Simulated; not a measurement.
# How fast states decay through SrZrO3, part 3 of 3

Wanted: the complex bands of SrZrO3 across its gap.

PBE DFT, plane waves, PAW files (the session's first sound run).

So far, gap on path (eV): step 2 (the bulk crystal and its band edges, PBE) 3.33; step 7 (PBE norm-conserving, cutoff 1240 eV) 3.33.

## Step 9: A check of the settings

This step: PBE DFT, plane waves, PAW files; complex bands by layer matching along the plane's normal; changed: crystal.symmetry = {"detect": false}, hamiltonian.pseudopotentials = {"kind": "nc"}, scf.eigensolver.kind = "davidson".

This run repeats an earlier one, its twin (the complex run, plane (100)), with three settings changed (crystal.symmetry.detect, scf.eigensolver.kind, hamiltonian.pseudopotentials.kind; files written aside). It is meant to test whether the numerical route changes the result or only the time and how much rests on the atomic datasets. Where the input is shown as a difference, that is against the step before, not the twin.

input.yaml

```yaml
crystal:
  lattice:
    - [4.176861, 0.0, 0.0]
    - [0.0, 4.274988, 0.0]
    - [0.0, 0.0, 4.176861]
  atoms:
    - { symbol: Sr, position: [0.5, 0.441016, 0.5] }
    - { symbol: Zr, position: [0.0, 0.995401, 0.0] }
    - { symbol: O, position: [0.0, 0.520998, 0.0] }
    - { symbol: O, position: [0.0, 0.049292, 0.5] }
    - { symbol: O, position: [0.5, 0.049292, 0.0] }
  symmetry: { detect: false }
kpoints:
  mp_grid: { grid: [6, 5, 6] }
scf:
  occupations: { method: fixed }
  eigensolver: { kind: davidson }
hamiltonian:
  xc: pbe
  pseudopotentials: { kind: nc }
output:
  eigenvalues: true
  transmission:
    leads: [[0, 0]]
    kpoints: [[0.0, 0.0], [0.0, -0.5], [-0.5, -0.5]]
    e_range: [-1.0, 4.33]
    de: 0.11
```

On the command line:

```
$ dft run input.yaml --threads 2 --pin off --max-ram 4096MiB --backend cpu --events-out ev --progress --plain --runs-dir out
```

Numbers of over 12 decimals in the logs are rounded to 6 here.

Log:

```text
[...]
davidson cushion auto → on  (no smearing: the cushion is to keep the highest requested band from converging to the state above it; pin scf.eigensolver.cushion to override)
Crystal: 5 atoms, lattice volume = 74.582 Å³
Basis set: ecut = 1240 eV, 7341 PW (Γ)
Bands: 25, of which v1, the nominal top of the filled ones, is band 20 counted from 1 (19 counted from 0)
Symmetry: 1 space group operations
k-points: 92 of 180 (time reversal used)
[...]
SCF iter   1: F=—  HF=-3710.474368 eV  |F-HF|=—  |Δ(HF+E_count)|=         —  Δρ=4.86e-2  dr2=1.38e0  ethr=1.00e-1  ⟨swp⟩=6.0  Hψ=7338  notcnv=0
[...]
SCF iter   9: F=-3710.227753 eV  HF=-3710.227753 eV  |F-HF|=2.48e-8  |Δ(HF+E_count)|=   1.56e-7  Δρ=1.19e-5  dr2=8.95e-8  ethr=5.22e-9  ⟨swp⟩=4.2  Hψ=6703  notcnv=0  defer=4
SCF 1 converged in 9 iterations: F = -3710.227753 eV  dr2 = 8.95e-8
transmission: 11 of 33 steps passed
transmission: 22 of 33 steps passed
transmission: 33 of 33 steps passed
SCF converged after 9 iterations
Free energy (F): -3710.227753 eV
[...]
Internal energy: -3710.227753 eV  (E = F + TS)
E sigma→0 (E₀):  -3710.227753 eV
Fermi energy:    8.384081 eV
[...]
--- Band table (eV; the first three rows and the last of 92) ---
  k-point 0: bands = [... 16 lower, 7.4582, 7.9182, 7.9182, 8.0822, 11.7817, 12.3582, 12.3582, 12.7386, ... 1 higher]
  k-point 1: bands = [... 16 lower, 7.3578, 7.4896, 7.8235, 8.0808, 12.1847, 12.5317, 12.5501, 13.2509, ... 1 higher]
  k-point 2: bands = [... 16 lower, 6.9325, 7.1745, 7.7405, 7.9954, 12.4845, 13.2103, 13.4184, 14.3190, ... 1 higher]
  k-point 91: bands = [... 16 lower, 7.0300, 7.4961, 7.6414, 8.3789, 14.0405, 14.1832, 14.5875, 14.8358, ... 1 higher]
--- Transmission ---
  basis      : 459 plane waves across, 11 finite elements along
  points     : 3, as listed
[...]
crystal 0  : Zr1O3Sr1, at the sites [0, 0], period 4.1769 Å: whole cells are its period
[...]
channels       : 0.000000e0 a spin
[...]
slowest decay  : 0.3279 /Å at (0.0000, -0.5000)
```

Run time: 7.2 min. Hardware: 2 threads of Intel Xeon 6975P-C (Granite Rapids), shared host; peak memory 1.8 GiB; 11 min of CPU time.

K parallel (0, 0); values up to 1.5 1/Å, a degenerate pair printed once or twice; energies at which all values exceed this have no row. Im kz of the slowest decaying states against energy, zero at the highest filled level on the SCF mesh:

```csv
energy (eV),decay 1 (Å⁻¹),decay 2 (Å⁻¹),decay 3 (Å⁻¹),decay 4 (Å⁻¹)
-1.0000,0.156,0.304,0.756,0.767
-0.7800,0.226,0.255,0.322,0.674
-0.4500,0.0335,0.0802,0.321,0.367
-0.2300,0.116,0.241,0.395,0.557
-0.0100,0.222,0.292,0.414,0.568
0.2100,0.265,0.321,0.428,0.580
0.5400,0.303,0.346,0.441,0.593
0.7600,0.319,0.354,0.446,0.598
0.9800,0.330,0.358,0.448,0.601
1.2000,0.338,0.358,0.448,0.602
1.5300,0.344,0.351,0.443,0.599
1.7500,0.341,0.345,0.437,0.595
1.9700,0.329,0.344,0.429,0.589
2.3000,0.302,0.338,0.413,0.577
2.5200,0.279,0.331,0.399,0.567
2.7400,0.249,0.321,0.382,0.556
2.9600,0.210,0.307,0.363,0.543
3.2900,0.110,0.279,0.328,0.521
3.5100,0.252,0.300,0.503,0.603
3.7300,0.211,0.268,0.400,0.483
3.9500,0.111,0.114,0.238,0.461
4.2800,0.088,0.184,0.255,0.422
```

K parallel (0, -0.5); values up to 1.5 1/Å, a degenerate pair printed once or twice; energies at which all values exceed this have no row. The Im kz of the slowest decaying states by energy, zero at the highest filled level on the SCF mesh:

```csv
energy (eV),decay 1 (Å⁻¹),decay 2 (Å⁻¹),decay 3 (Å⁻¹),decay 4 (Å⁻¹)
-1.00,0.349,0.441,0.637,0.802
-0.78,0.00467,0.442,0.525,0.526
-0.45,0.532,0.612,0.811,1.03
-0.23,0.0984,0.202,0.576,0.648
-0.01,0.160,0.292,0.612,0.674
0.10,0.105,0.181,0.316,0.628
0.32,0.215,0.311,0.347,0.651
0.54,0.242,0.366,0.494,0.617
0.87,0.273,0.380,0.582,0.730
1.09,0.290,0.383,0.589,0.737
1.42,0.311,0.380,0.595,0.745
1.64,0.323,0.374,0.596,0.747
1.86,0.333,0.365,0.595,0.749
2.19,0.346,0.346,0.590,0.748
2.41,0.329,0.353,0.584,0.747
2.74,0.295,0.362,0.573,0.742
2.96,0.266,0.368,0.563,0.737
3.18,0.229,0.372,0.551,0.732
3.51,0.146,0.377,0.531,0.722
3.73,0.380,0.514,0.714,0.724
4.06,0.384,0.485,0.699,0.705
4.28,0.386,0.462,0.689,0.689
```

K parallel (-0.5, -0.5); values up to 1.5 1/Å, a degenerate pair printed once or twice; energies at which all values exceed this have no row. Im kz of the slowest decaying states against energy, zero at the highest filled level on the SCF mesh:

```csv
energy (eV),decay 1 (Å⁻¹),decay 2 (Å⁻¹),decay 3 (Å⁻¹),decay 4 (Å⁻¹)
-1.00,0.0268,0.596,0.914,1.01
-0.78,0.611,0.907,0.977,1.22
-0.56,0.0815,0.623,0.898,0.934
-0.34,0.152,0.634,0.874,0.886
-0.12,0.195,0.644,0.774,0.873
-0.01,0.124,0.212,0.648,0.662
0.10,0.111,0.222,0.227,0.505
0.32,0.253,0.274,0.315,0.657
0.43,0.265,0.327,0.352,0.660
0.65,0.285,0.414,0.416,0.664
0.87,0.303,0.465,0.497,0.668
1.09,0.318,0.508,0.598,0.669
1.31,0.332,0.545,0.661,0.670
1.53,0.344,0.577,0.670,0.672
1.75,0.355,0.604,0.667,0.681
1.97,0.365,0.630,0.662,0.688
2.19,0.375,0.653,0.693,0.906
2.41,0.383,0.658,0.696,0.888
2.63,0.392,0.660,0.697,0.870
2.85,0.400,0.660,0.697,0.850
2.96,0.404,0.659,0.696,0.840
3.18,0.412,0.656,0.692,0.819
3.40,0.422,0.651,0.685,0.796
3.62,0.435,0.638,0.648,0.676
3.84,0.454,0.621,0.646,0.664
4.06,0.512,0.554,0.605,0.640
4.28,0.500,0.588,0.630,0.631
```

The least decay constant is 0.328 Å⁻¹ against 0.328 Å⁻¹ in the twin: no change within 1 %, at 15 times the CPU time.

## Step 10: What came out

```
band gap                                         : 3.33 eV
least decay constant at mid-gap, normal to (100) : 0.328 Å⁻¹
least decay constant at mid-gap, normal to (001) : 0.291 Å⁻¹
least decay constant on a mesh, normal to (100)  : 0.324 Å⁻¹
least decay constant on a mesh, normal to (001)  : 0.288 Å⁻¹
least decay constant, norm-conserving files      : 0.328 Å⁻¹
```

In words: With PBE, the slowest decay at the wavevectors tried is κ = 0.291 Å⁻¹, normal to (001). Through such a film the transmission near mid-gap falls as exp(−2κd), a factor of ten every 4.0 Å. The directions tried decay at nearly the same rate. A free electron under a barrier of half the gap would need a mass of 0.19 mₑ to decay at this rate. With norm-conserving files the gap goes from 3.33 to 3.33 eV and the decay constant, over the first 2 listed wavevectors, from 0.328 to 0.328 Å⁻¹. A semilocal functional narrows gaps, so real decay constants are likely larger.

[Logs are printed without paths, hosts, clocks, repeated set-up lines and the standing remarks that a program may print on its own settings, such as how far it seeks lower states.]

[Hosts, paths, dates, database ids (printed as entryN), source tags and the programs' standing remarks are cut or masked in the printed files.]
